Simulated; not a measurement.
Some values are withheld and marked by numbers in brackets.

```cif
data_rb
_symmetry_space_group_name_H-M 'P 1'
_symmetry_Int_Tables_number 1
_cell_length_a 9.2948
_cell_length_b 12.5332
_cell_length_c 32.0176
_cell_angle_alpha 90.000
_cell_angle_beta 90.000
_cell_angle_gamma 160.714
_cell_volume 1231.93
loop_
_atom_site_label
_atom_site_type_symbol
_atom_site_fract_x
_atom_site_fract_y
_atom_site_fract_z
_atom_site_occupancy
Rb1 Rb 0.11214 0.11214 0.73865 1
Rb2 Rb 0.68018 0.18018 0.67862 1
Rb3 Rb 0.44656 0.44656 0.60211 1
Rb4 Rb 0.08333 0.58333 0.53573 1
Rb5 Rb 0.75000 0.75000 0.46427 1
Rb6 Rb 0.38677 0.88677 0.39789 1
Rb7 Rb 0.15316 0.15316 0.32138 1
Rb8 Rb 0.72120 0.22120 0.26135 1
_calc_subject 'Bands by layer and vacuum level of the (211) face of bcc Rb (8-atom slab)'
_calc_method 'DFT, PBEsol, plane-wave PAW, default files, scalar-relativistic'
_calc_program 'unnamed code'
_calc_settings_of_one_run 'cutoff 420 eV, 12×12×1 k-mesh, Fermi-Dirac occupations, smearing width 0.05 eV, photon energies (21.2, 100, 1486.7, 5414.7, 8047.8) eV, gaussian fwhm 0.3 eV, lorentzian fwhm at zero 0.05 eV, lorentzian slope 0.03 eV per eV, sample temperature 20 K, light linear, emission gaussian fwhm 0.5 eV, DOS method Gaussian, spectral half width 0.2 eV, supercell matrix ([1, 0, 0], [0, 1, 0], [0, 0, 1]), paw'
_calc_cost '2 runs, 6.8 min in all on 4 threads of Intel Xeon at 2.70GHz, shared host (the runs of this entry)'
_calc_notes 'The program’s warnings: gradients without spin orbit and xc potential rough in thin density.'
_calc_work_function '[1]'
_calc_states_held_at_the_top '2.58 eV at (½,0) (40 % on each face); 2.68 eV at (½,½) (46 % on each face)'
```

Fill in the bracketed values.

[1] work function (Rb): 2.16 eV. The Fermi level of the (211) face of bcc Rb (8-atom slab) lies 2.16 eV below the vacuum.

[Logs are printed without paths, hosts, clocks, repeated set-up lines and the standing remarks that a program may print on its own settings, such as how far it seeks lower states.]

[Hosts, paths, dates, database ids (printed as entryN), source tags and the programs' standing remarks are cut or masked in the printed files.]

[Maps of the electrostatic potential energy from the program leave out the sawtooth potential of an applied field or a dipole correction, so their vacuum need not be flat; work functions include it.]
